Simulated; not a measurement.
Al (Fm-3m): Migdal–Eliashberg transition temperature. It takes space group Fm-3m (No. 225, cubic). The conventional cell has a = 4.044 Å, b = 4.044 Å, c = 4.044 Å, α = 90.00°, β = 90.00°, γ = 90.00°. Nearest to Al lie 12 Al at 2.86 Å. The calculation used DFT PBE, scalar-relativistic, plane waves, PAW; PAW set soft_1, with cutoff 420 eV, 24×24×24 k-mesh, Methfessel-Paxton occupations, smearing width 0.2 eV, 44×44×44 scattering mesh, 8×8×8 q-mesh, PAW set soft 1 in one of its runs. The meshes are q 8×8×8, k 24×24×24, scattering 44×44×44 and the coupling constant λ is 0.436. The log mean phonon energy ħω_log is 24.1 meV. The Allen–Dynes Tc at μ* = 0.1 is 1.88 K. The Allen–Dynes Tc at μ* = 0.13 is 0.952 K, the anisotropic Eliashberg Tc at μ* = 0.1 is 1.78 K and the anisotropic Eliashberg Tc at μ* = 0.13 is 0.887 K. It took 7 runs, 7.1 min in all on 1 × NVIDIA GB200 with 16 threads of Arm Neoverse V2, shared host (the runs of this entry). In the last run (PBE, q 8×8×8, k 24×24×24, scattering 44×44×44), with λ = 0.44 and ħω_log = 24.1 meV, Tc at μ* = 0.13 is 0.94 K by McMillan's formula, 0.95 K by Allen and Dynes's and 0.89 K by the anisotropic Eliashberg equations. Allen and Dynes's formula meets the measured 1.2 K at μ* near 0.12. By the run's own test λ is not converged in the fine mesh: it moves by 4 % between the two finest, and by up to 10 % in the other runs. The run's transport test calls it not converged in the mesh; ρ(300 K) moves by 3 % in the component that moves most. μ* is a typed number, phonons are harmonic, and spin fluctuations are left out; at μ* = 0.13 McMillan's formula turns 1 % in λ into about 6.5 % in Tc.

```
Al
1.0
     0.00000    2.02190    2.02190
     2.02190    0.00000    2.02190
     2.02190    2.02190    0.00000
Al
1
Direct
  0.00000 0.00000 0.00000
```

HfB2 (P6/mmm): phonon-mediated transition temperature. Symmetry: P6/mmm, No. 191, hexagonal system. The conventional cell has a = 3.144 Å, b = 3.144 Å, c = 3.490 Å, α = 90.00°, β = 90.00°, γ = 120.00°. Hf has 12 B at 2.52 Å nearest. Nearest to B lie 3 B at 1.82 Å and 6 Hf at 2.52 Å. Farther neighbours are not listed. The calculation used DFT PBE, scalar-relativistic, plane waves, PAW; PAW set soft_1, with cutoff 420 eV, 18×18×16 k-mesh, Methfessel-Paxton occupations, smearing width 0.2 eV, 30×30×20 scattering mesh, 6×6×4 q-mesh, PAW set soft 1 in one of its runs. The meshes are q 6×6×4, k 18×18×16, scattering 30×30×20, the coupling constant λ is 0.129 and the log mean phonon energy ħω_log is 38.5 meV. It took 7 runs, 8.4 min in all on 1 × NVIDIA GB200 with 16 threads of Arm Neoverse V2, shared host (the runs of this entry). In the last run (PBE, q 6×6×4, k 18×18×16, scattering 30×30×20), with λ = 0.13 and ħω_log = 38.5 meV, Tc at μ* = 0.13 is under 1 mK by the formulas. In that run Allen and Dynes's formula gives no transition above 0.05 K at μ* = 0.10 or more. The program's warnings: phonon interpolation lacks quadrupole term. The resistivity is not converged: the component that moves most changes by 15 % between the two finest meshes at 300 K. No spin–orbit coupling, which matters for Hf. By the run's own test λ is not converged in the fine mesh: it moves by 17 % between the two finest. The run's transport test calls it not converged in the mesh; ρ(300 K) moves by 15 % in the component that moves most. μ* is a typed number, phonons are harmonic, and spin fluctuations are left out; with λ this near or under μ*(1 + 0.62 λ), the formulas give Tc only to its order of magnitude, or none.

Tc of NbC (Fm-3m) from its phonons. The structure is cubic, space group Fm-3m (No. 225). The conventional cell has a = 4.485 Å, b = 4.485 Å, c = 4.485 Å, α = 90.00°, β = 90.00°, γ = 90.00°. Nb has 6 C at 2.24 Å nearest. Nearest to C lie 6 Nb at 2.24 Å. Farther neighbours are not listed. The calculation used DFT PBE, scalar-relativistic, plane waves, PAW; PAW set soft_1, with cutoff 420 eV, 24×24×24 k-mesh, Methfessel-Paxton occupations, smearing width 0.2 eV, 40×40×40 scattering mesh, 6×6×6 q-mesh, PAW set soft 1 in one of its runs. The meshes are q 6×6×6, k 24×24×24, scattering 40×40×40, the coupling constant λ is 0.873 and the log mean phonon energy ħω_log is 26.2 meV. The Allen–Dynes Tc at μ* = 0.1 is 17.9 K and the Allen–Dynes Tc at μ* = 0.13 is 14.7 K. The anisotropic Eliashberg Tc at μ* = 0.1 is 16.6 K and the anisotropic Eliashberg Tc at μ* = 0.13 is 13.4 K. It took 7 runs, 4.6 min in all on 1 × NVIDIA GB200 with 16 threads of Arm Neoverse V2, shared host (the runs of this entry). In the last run (PBE, q 6×6×6, k 24×24×24, scattering 40×40×40), with λ = 0.87 and ħω_log = 26.2 meV, Tc at μ* = 0.13 is 14 K by McMillan's formula, 15 K by Allen and Dynes's and 13 K by the anisotropic Eliashberg equations. Allen and Dynes's formula meets the measured 11.5 K at μ* near 0.16. By the run's own test λ is not converged in the fine mesh: it moves by 2 % between the two finest, and by up to 14 % in the other runs. The run's transport test calls it not converged in the mesh. μ* is a typed number, phonons are harmonic, and spin fluctuations are left out; at μ* = 0.13 McMillan's formula turns 1 % in λ into about 2.1 % in Tc.

```xyz
2
Lattice="0.0000 2.2427 2.2427 2.2427 0.0000 2.2427 2.2427 2.2427 0.0000" Properties=species:S:1:pos:R:3 pbc="T T T"
Nb    0.0000    0.0000    0.0000
C     2.2427    2.2427    2.2427
```

TaC (Fm-3m): phonon-mediated transition temperature. It takes space group Fm-3m (No. 225, cubic). The conventional cell has a = 4.476 Å, b = 4.476 Å, c = 4.476 Å, α = 90.00°, β = 90.00°, γ = 90.00°. Ta has 6 C at 2.24 Å nearest. Nearest to C lie 6 Ta at 2.24 Å. Farther neighbours are not listed. The calculation used DFT PBE, scalar-relativistic, plane waves, PAW; PAW set soft_1, with cutoff 420 eV, 24×24×24 k-mesh, Methfessel-Paxton occupations, smearing width 0.2 eV, 40×40×40 scattering mesh, 6×6×6 q-mesh, PAW set soft 1 in one of its runs. The meshes are q 6×6×6, k 24×24×24, scattering 40×40×40 and the coupling constant λ is 0.815. The log mean phonon energy ħω_log is 21.1 meV and the Allen–Dynes Tc at μ* = 0.1 is 12.5 K. The Allen–Dynes Tc at μ* = 0.13 is 10.1 K. The anisotropic Eliashberg Tc at μ* = 0.1 is 11 K and the anisotropic Eliashberg Tc at μ* = 0.13 is 8.69 K. It took 7 runs, 4.9 min in all on 1 × NVIDIA GB200 with 16 threads of Arm Neoverse V2, shared host (the runs of this entry). In the last run (PBE, q 6×6×6, k 24×24×24, scattering 40×40×40), with λ = 0.81 and ħω_log = 21.1 meV, Tc at μ* = 0.13 is 9.7 K by McMillan's formula, 10 K by Allen and Dynes's and 8.7 K by the anisotropic Eliashberg equations. Allen and Dynes's formula meets the measured 10.3 K at μ* near 0.13. No spin–orbit coupling, which matters for Ta. By the run's own test λ is not converged in the fine mesh: it moves by 2 % between the two finest, and by up to 3 % in the other runs. The run's transport test calls it not converged in the mesh; ρ(300 K) moves by 3 % in the component that moves most. μ* is a typed number, phonons are harmonic, and spin fluctuations are left out; at μ* = 0.13 McMillan's formula turns 1 % in λ into about 2.3 % in Tc.

```xyz
2
Lattice="0.0000 2.2379 2.2379 2.2379 0.0000 2.2379 2.2379 2.2379 0.0000" Properties=species:S:1:pos:R:3 pbc="T T T"
Ta    0.0000    0.0000    0.0000
C     2.2379    2.2379    2.2379
```

CoSi2 (Fm-3m): Migdal–Eliashberg transition temperature. Symmetry: Fm-3m, No. 225, cubic system. Conventional cell: a = 5.360 Å, b = 5.360 Å, c = 5.360 Å, α = 90.00°, β = 90.00°, γ = 90.00°. Nearest to Co lie 8 Si at 2.32 Å. Nearest to Si lie 4 Co at 2.32 Å. Farther neighbours are not listed. The calculation used DFT PBE, scalar-relativistic, plane waves, PAW; PAW set soft_1, with cutoff 420 eV, 16×16×16 k-mesh, Methfessel-Paxton occupations, smearing width 0.2 eV, 24×24×24 scattering mesh, 4×4×4 q-mesh, PAW set soft 1 in one of its runs. The meshes are q 4×4×4, k 16×16×16, scattering 24×24×24, the coupling constant λ is 0.404 and the log mean phonon energy ħω_log is 25.1 meV. The Allen–Dynes Tc at μ* = 0.1 is 1.32 K, the Allen–Dynes Tc at μ* = 0.13 is 0.584 K and the anisotropic Eliashberg Tc at μ* = 0.1 is 1.27 K. The anisotropic Eliashberg Tc at μ* = 0.13 is 0.575 K. It took 6 runs, 2.4 min in all on 1 × NVIDIA GB200 with 16 threads of Arm Neoverse V2, shared host (the runs of this entry). In the last run (PBE, q 4×4×4, k 16×16×16, scattering 24×24×24), with λ = 0.40 and ħω_log = 25.1 meV, Tc at μ* = 0.13 is 0.57 K by McMillan's formula, 0.58 K by Allen and Dynes's and 0.57 K by the anisotropic Eliashberg equations. Raising μ* from 0.10 to 0.16 lowers the Allen–Dynes value from 1.3 to 0.19 K. This run has no spin polarisation, although Co can carry a moment. The run's transport test calls it not converged in the mesh; ρ(300 K) moves by 4 % in the component that moves most. μ* is a typed number, phonons are harmonic, and spin fluctuations are left out; at μ* = 0.13 McMillan's formula turns 1 % in λ into about 7.6 % in Tc.

```xyz
3
Lattice="0.0000 2.6801 2.6801 2.6801 0.0000 2.6801 2.6801 2.6801 0.0000" Properties=species:S:1:pos:R:3 pbc="T T T"
Co    0.0000    0.0000    0.0000
Si    1.3401    1.3401    1.3401
Si    4.0202    4.0202    4.0202
```

Tc of AlNi (Pm-3m) from its phonons. The structure is cubic, space group Pm-3m (No. 221). The conventional cell has a = 2.892 Å, b = 2.892 Å, c = 2.892 Å, α = 90.00°, β = 90.00°, γ = 90.00°. Nearest to Al lie 8 Ni at 2.50 Å. Nearest to Ni lie 8 Al at 2.50 Å. Farther neighbours are not listed. The calculation used DFT PBE, scalar-relativistic, plane waves, PAW; PAW set soft_1, with cutoff 420 eV, 16×16×16 k-mesh, Methfessel-Paxton occupations, smearing width 0.2 eV, 24×24×24 scattering mesh, 4×4×4 q-mesh, PAW set soft 1 in one of its runs. The meshes are q 4×4×4, k 16×16×16, scattering 24×24×24. The coupling constant λ is 0.275 and the log mean phonon energy ħω_log is 18.9 meV. The Allen–Dynes Tc at μ* = 0.1 is 0.0425 K and the Allen–Dynes Tc at μ* = 0.13 is 0.0039 K. The anisotropic Eliashberg Tc at μ* = 0.1 is 0.128 K. It took 6 runs, 85 s in all on 1 × NVIDIA GB200 with 16 threads of Arm Neoverse V2, shared host (the runs of this entry). In the last run (PBE, q 4×4×4, k 16×16×16, scattering 24×24×24), with λ = 0.28 and ħω_log = 18.9 meV, Tc at μ* = 0.13 is 0.0039 K by McMillan's formula and 0.0039 K by Allen and Dynes's. In that run Allen and Dynes's formula gives no transition above 0.05 K at μ* = 0.10 or more. This run has no spin polarisation, although Ni can carry a moment. The resistivity is not converged: the component that moves most changes by 14 % between the two finest meshes at 300 K. By the run's own test λ is not converged in the fine mesh: it moves by 2 % between the two finest, and by up to 5 % in the other runs. The run's transport test calls it not converged in the mesh; ρ(300 K) moves by 14 % in the component that moves most. μ* is a typed number, phonons are harmonic, and spin fluctuations are left out; at μ* = 0.13 McMillan's formula turns 1 % in λ into about 20 % in Tc.

Tc of Si2Mo (I4/mmm) from its phonons. The structure is tetragonal, space group I4/mmm (No. 139). The conventional cell has a = 3.217 Å, b = 3.217 Å, c = 7.873 Å, α = 90.00°, β = 90.00°, γ = 90.00°. Nearest to Si lie 5 Si at 2.60 to 2.64 Å and 5 Mo at 2.62 to 2.64 Å. Nearest to Mo lie 10 Si at 2.62 to 2.64 Å. Farther neighbours are not listed. The calculation used DFT PBE, scalar-relativistic, plane waves, PAW; PAW set soft_1, with cutoff 420 eV, 18×18×18 k-mesh, Methfessel-Paxton occupations, smearing width 0.2 eV, 24×24×24 scattering mesh, 6×6×6 q-mesh, PAW set soft 1 in one of its runs. The meshes are q 6×6×6, k 18×18×18, scattering 24×24×24. The coupling constant λ is 0.0927 and the log mean phonon energy ħω_log is 29.8 meV. It took 6 runs, 9.6 min in all on 1 × NVIDIA GB200 with 16 threads of Arm Neoverse V2, shared host (the runs of this entry). In the last run (PBE, q 6×6×6, k 18×18×18, scattering 24×24×24), with λ = 0.093 and ħω_log = 29.8 meV, Tc at μ* = 0.13 is under 1 mK by the formulas. In that run Allen and Dynes's formula gives no transition above 0.05 K at μ* = 0.10 or more. The program's warnings: phonon interpolation lacks quadrupole term. The run's transport test calls it not converged in the mesh; ρ(300 K) moves by 6 % in the component that moves most. μ* is a typed number, phonons are harmonic, and spin fluctuations are left out; with λ this near or under μ*(1 + 0.62 λ), the formulas give Tc only to its order of magnitude, or none.

```xyz
3
Lattice="-1.6085 1.6085 3.9365 1.6085 -1.6085 3.9365 1.6085 1.6085 -3.9365" Properties=species:S:1:pos:R:3 pbc="T T T"
Si    0.0000    0.0000    2.6384
Si    0.0000    0.0000    5.2346
Mo    0.0000    0.0000    0.0000
```

Tc of TiC (Fm-3m) from its phonons. Symmetry: Fm-3m, No. 225, cubic system. Conventional cell: a = 4.333 Å, b = 4.333 Å, c = 4.333 Å, α = 90.00°, β = 90.00°, γ = 90.00°. Nearest to Ti lie 6 C at 2.17 Å. Nearest to C lie 6 Ti at 2.17 Å. Farther neighbours are not listed. The calculation used DFT PBE, scalar-relativistic, plane waves, PAW; PAW set soft_1, with cutoff 420 eV, 20×20×20 k-mesh, Methfessel-Paxton occupations, smearing width 0.2 eV, 28×28×28 scattering mesh, 4×4×4 q-mesh, PAW set soft 1 in one of its runs. The meshes are q 4×4×4, k 20×20×20, scattering 28×28×28. The coupling constant λ is 0.206 and the log mean phonon energy ħω_log is 48.2 meV. It took 6 runs, 94 s in all on 1 × NVIDIA GB200 with 16 threads of Arm Neoverse V2, shared host (the runs of this entry). In the last run (PBE, q 4×4×4, k 20×20×20, scattering 28×28×28), with λ = 0.21 and ħω_log = 48.2 meV, Tc at μ* = 0.13 is under 1 mK by the formulas. In that run Allen and Dynes's formula gives no transition above 0.05 K at μ* = 0.10 or more. By the run's own test λ is not converged in the fine mesh: it moves by 6 % between the two finest, and by up to 66 % in the other runs. The run's transport test calls it not converged in the mesh; ρ(300 K) moves by 5 % in the component that moves most. μ* is a typed number, phonons are harmonic, and spin fluctuations are left out; with λ this near or under μ*(1 + 0.62 λ), the formulas give Tc only to its order of magnitude, or none.

```
Ti C
1.0
     0.00000    2.16626    2.16626
     2.16626    0.00000    2.16626
     2.16626    2.16626    0.00000
Ti C
1 1
Direct
  0.00000 0.00000 0.00000
  0.50000 0.50000 0.50000
```

[Logs are printed without paths, hosts, clocks, repeated set-up lines and the standing remarks that a program may print on its own settings, such as how far it seeks lower states.]

[Hosts, paths, dates, database ids (printed as entryN), source tags and the programs' standing remarks are cut or masked in the printed files.]
